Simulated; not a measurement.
# Magnetic state of FeNi3 (Awaruite) from several starts, part 2 of 2

Aim: find out whether FeNi3 (Awaruite) carries moments, and which collinear order costs least.

Plane-wave spin-polarised DFT; first run at PBE; each input names its own settings.

So far, largest site moment (μB): step 2 (run 1 (ferro ++++)) 2.91; step 3 (order 2, typed as antiferro q=(0,0,1/2) +−+−−+−+) 2.95; step 4 (start 3: antiferro q=(0,0,1/2) +−+−−++−) 2.95.

## Step 5: Run 4 (antiferro q=(0,1/2,1/2) +−+−+−+−)

Level of this step: PBE; plane-wave spin-polarised DFT, collinear, default PAW files, self-consistent single point.

A self-consistent run from these starting moments shows which magnetic state they lead to.

The cell is doubled to 8 atoms to hold this order.

This run holds the same structure in another cell (b 3.545 → 7.090 Å, c 7.090 → 5.013 Å, α 90.0 → 45.0°).

Contents of input.yaml:

```yaml
crystal:
  lattice:
    - [3.545, 0.0, 0.0]
    - [0.0, 7.09, 0.0]
    - [0.0, 3.545, 3.545]
  atoms:
    - { symbol: Fe, position: [0.0, 0.0, 0.0], spin: 2.8 }
    - { symbol: Fe, position: [0.0, 0.5, 0.0], spin: -2.8 }
    - { symbol: Ni, position: [0.0, 0.0, 0.5], spin: 1.0 }
    - { symbol: Ni, position: [0.0, 0.5, 0.5], spin: -1.0 }
    - { symbol: Ni, position: [0.5, 0.75, 0.5], spin: 1.0 }
    - { symbol: Ni, position: [0.5, 0.25, 0.5], spin: -1.0 }
    - { symbol: Ni, position: [0.5, 0.25, 0.0], spin: 1.0 }
    - { symbol: Ni, position: [0.5, 0.75, 0.0], spin: -1.0 }
magnetization:
  spin_polarized: true
kpoints:
  mp_grid: { grid: [12, 6, 12] }
hamiltonian:
  xc: pbe
scf:
  occupations: { method: fermi_dirac, width: 0.05 }
  lower_state_search: "off"
checkpoint:
  write: ground.run
  compress: false
  write_wavefunctions: false
  write_every: 100000
```

Started as:

```sh
dft run input.yaml --threads 2 --pin off --max-ram 5120MiB --backend cpu --events-out ev --progress --plain --runs-dir out
```

Numbers of over 12 decimals in the logs are rounded to 6 here.

The log of the run:

```text
[...]
Crystal: 8 atoms, lattice volume = 89.100 Å³
Basis set: ecut = 420 eV, 1767 PW (Γ)
Bands: 91, of which v1, the nominal top of the filled ones, is band 70 counted from 1 (69 counted from 0)
Symmetry: 4 space group operations
[...]
k-points: 175 of 864 (time reversal used)
[...]
Starting moments: Σ|m| = 11.6 μB on 8 of 8 sites
[...]
Free energy (F): -43999.517395 eV
[...]
Internal energy: -43999.428705 eV  (E = F + TS)
E sigma→0 (E₀):  -43999.473050 eV
Entropy (-TS):   -0.088690 eV (-11.086 meV/atom)
Fermi energy:    18.061672 eV
[...]
[key lines of the parts left out:]
SCF converged after 22 iterations
Magnetization: 0.0000 μB (70.0000 up, 70.0000 down)
```

Run time: 2.7 min. Hardware: 2 threads of Arm Neoverse V1, shared host; peak memory 1.6 GiB; 5.4 min of CPU time.

The run ends antiferromagnetic, with moments up to 2.92 μB; some typed moments fell under 0.15 μB, 65.5 meV an atom above the first run in free energy.

## Step 6: Run 5 (antiferro q=(0,0,1/2) +−+−+−+−)

This order needs a doubled cell of 8 atoms.

input.yaml, the sections that differ from step 5:

```yaml
crystal:
  lattice:
    - [3.545, 0.0, 0.0]
    - [0.0, 3.545, 0.0]
    - [0.0, 0.0, 7.09]
  atoms:
    - { symbol: Fe, position: [0.0, 0.0, 0.0], spin: 2.8 }
    - { symbol: Fe, position: [0.0, 0.0, 0.5], spin: -2.8 }
    - { symbol: Ni, position: [0.0, 0.5, 0.25], spin: 1.0 }
    - { symbol: Ni, position: [0.0, 0.5, 0.75], spin: -1.0 }
    - { symbol: Ni, position: [0.5, 0.0, 0.25], spin: 1.0 }
    - { symbol: Ni, position: [0.5, 0.0, 0.75], spin: -1.0 }
    - { symbol: Ni, position: [0.5, 0.5, 0.0], spin: 1.0 }
    - { symbol: Ni, position: [0.5, 0.5, 0.5], spin: -1.0 }
kpoints:
  mp_grid: { grid: [12, 12, 6] }
# magnetization, hamiltonian, scf, checkpoint: as in step 5
```

The log of the run:

```text
[...]
Crystal: 8 atoms, lattice volume = 89.100 Å³
Basis set: ecut = 420 eV, 1747 PW (Γ)
Bands: 91, of which v1, the nominal top of the filled ones, is band 70 counted from 1 (69 counted from 0)
Symmetry: 8 space group operations
[...]
k-points: 112 of 864 (time reversal used)
[...]
Starting moments: Σ|m| = 11.6 μB on 8 of 8 sites
[...]
Per-site moments (μB) at R_I (Å): [(2.947843, 1.034011), (-2.947843, 1.034011), (-2.953596425316902e-5, 1.034011), (2.953596425317303e-5, 1.034011), (-2.953596425315485e-5, 1.034011), (2.95359642531589e-5, 1.034011), (0.370405, 1.034011), (-0.370405, 1.034011)]
Free energy (F): -43999.569474 eV
[...]
Internal energy: -43999.479282 eV  (E = F + TS)
E sigma→0 (E₀):  -43999.524378 eV
Entropy (-TS):   -0.090193 eV (-11.274 meV/atom)
Fermi energy:    18.063711 eV
[...]
[key lines of the parts left out:]
SCF converged after 23 iterations
Magnetization: 0.0000 μB (70.0000 up, 70.0000 down)
```

Elapsed: 98 s, on 2 threads; peak memory 1.1 GiB.

The run ends antiferromagnetic, with moments up to 2.95 μB; some typed moments fell under 0.15 μB, 59.0 meV an atom above the first run in free energy.

## Step 7: Order 6, typed as antiferro q=(0,0,1/2) +−+−+−−+

The cell is doubled to 8 atoms to hold this order.

Changes to input.yaml since step 6:

```diff
@@ -12,4 +12,4 @@
     - { symbol: Ni, position: [0.5, 0.0, 0.75], spin: -1.0 }
-    - { symbol: Ni, position: [0.5, 0.5, 0.0], spin: 1.0 }
-    - { symbol: Ni, position: [0.5, 0.5, 0.5], spin: -1.0 }
+    - { symbol: Ni, position: [0.5, 0.5, 0.0], spin: -1.0 }
+    - { symbol: Ni, position: [0.5, 0.5, 0.5], spin: 1.0 }
 magnetization:
```

The log of the run:

```text
[...]
Crystal: 8 atoms, lattice volume = 89.100 Å³
Basis set: ecut = 420 eV, 1747 PW (Γ)
Bands: 91, of which v1, the nominal top of the filled ones, is band 70 counted from 1 (69 counted from 0)
Symmetry: 8 space group operations
[...]
k-points: 112 of 864 (time reversal used)
[...]
Starting moments: Σ|m| = 11.6 μB on 8 of 8 sites
[...]
Per-site moments (μB) at R_I (Å): [(2.947920, 1.034011), (-2.947920, 1.034011), (4.0023590830208535e-5, 1.034011), (-4.002359083020454e-5, 1.034011), (4.00235908301556e-5, 1.034011), (-4.002359083015156e-5, 1.034011), (0.370371, 1.034011), (-0.370371, 1.034011)]
Free energy (F): -43999.569474 eV
[...]
Internal energy: -43999.479285 eV  (E = F + TS)
E sigma→0 (E₀):  -43999.524380 eV
Entropy (-TS):   -0.090189 eV (-11.274 meV/atom)
Fermi energy:    18.063702 eV
[...]
[key lines of the parts left out:]
SCF converged after 23 iterations
Magnetization: 0.0000 μB (70.0000 up, 70.0000 down)
```

Run time: 1.8 min. Hardware: 2 threads; peak memory 1.1 GiB.

The run ends antiferromagnetic, with moments up to 2.95 μB; some typed moments turned over, 59.0 meV an atom above the first run in free energy.

## Step 8: The states side by side

Lowest of the starts tried; no proof of the ground state; «order kept» is no where a typed moment turned over or fell under 0.15 μB. Ranking, by row:

```csv
typed order,final state,order kept,energy over the lowest (meV an atom),energy (meV a magnetic atom),largest moment (μB),net moment (μB a cell),atoms
ferro ++++,ferromagnetic,yes,0,0,2.913,4.815,4
"antiferro q=(0,0,1/2) +-+-+-+-",antiferromagnetic,no,59.03,59.03,2.948,0,8
"antiferro q=(0,0,1/2) +-+--+-+",antiferromagnetic,no,59.03,59.03,2.948,0,8
"antiferro q=(0,0,1/2) +-+--++-",antiferromagnetic,no,59.03,59.03,2.948,0,8
"antiferro q=(0,0,1/2) +-+-+--+",antiferromagnetic,no,59.03,59.03,2.948,0,8
"antiferro q=(0,1/2,1/2) +-+-+-+-",antiferromagnetic,no,65.55,65.55,2.92,0,8
```

## Step 9: Results

```
lowest state found                : ferromagnetic (typed ferro ++++)
largest site moment in that state : 2.91 μB
net moment a cell in that state   : 4.82 μB
next state                        : antiferromagnetic, 59.0 meV a magnetic atom higher
```

What this shows: Of the runs that finished, the ferromagnetic state from the start «ferro ++++» lies lowest, with moments up to 2.91 μB, 59 meV a magnetic atom below the next, an antiferromagnetic state. 5 of 6 starts lost or turned typed moments, so their energies belong to the state reached, not the one typed.

Caveats: Only free energies at a smearing of 0.05 eV are compared; with states at the Fermi level the differences shift at zero width. Only 3 distinct collinear end states were compared; further patterns, canted and longer-period orders are not in the ranking. The cell is a database entry; whether it is the phase that this substance takes at low temperature was not checked, so the results belong to this structure alone. The program's own search for lower states was off in the run that this rests on.

[Logs and program files are shortened in this print: banners, set-up blocks, solver, clock and traceback lines can be left out without a mark of their own.]

[Logs are printed without paths, hosts, clocks, repeated set-up lines and the standing remarks that a program may print on its own settings, such as how far it seeks lower states.]

[Hosts, paths, dates, database ids (printed as entryN), source tags and the programs' standing remarks are cut or masked in the printed files.]

[Where a cell is said to come from a database of computed structures, the database is the Materials Project.]
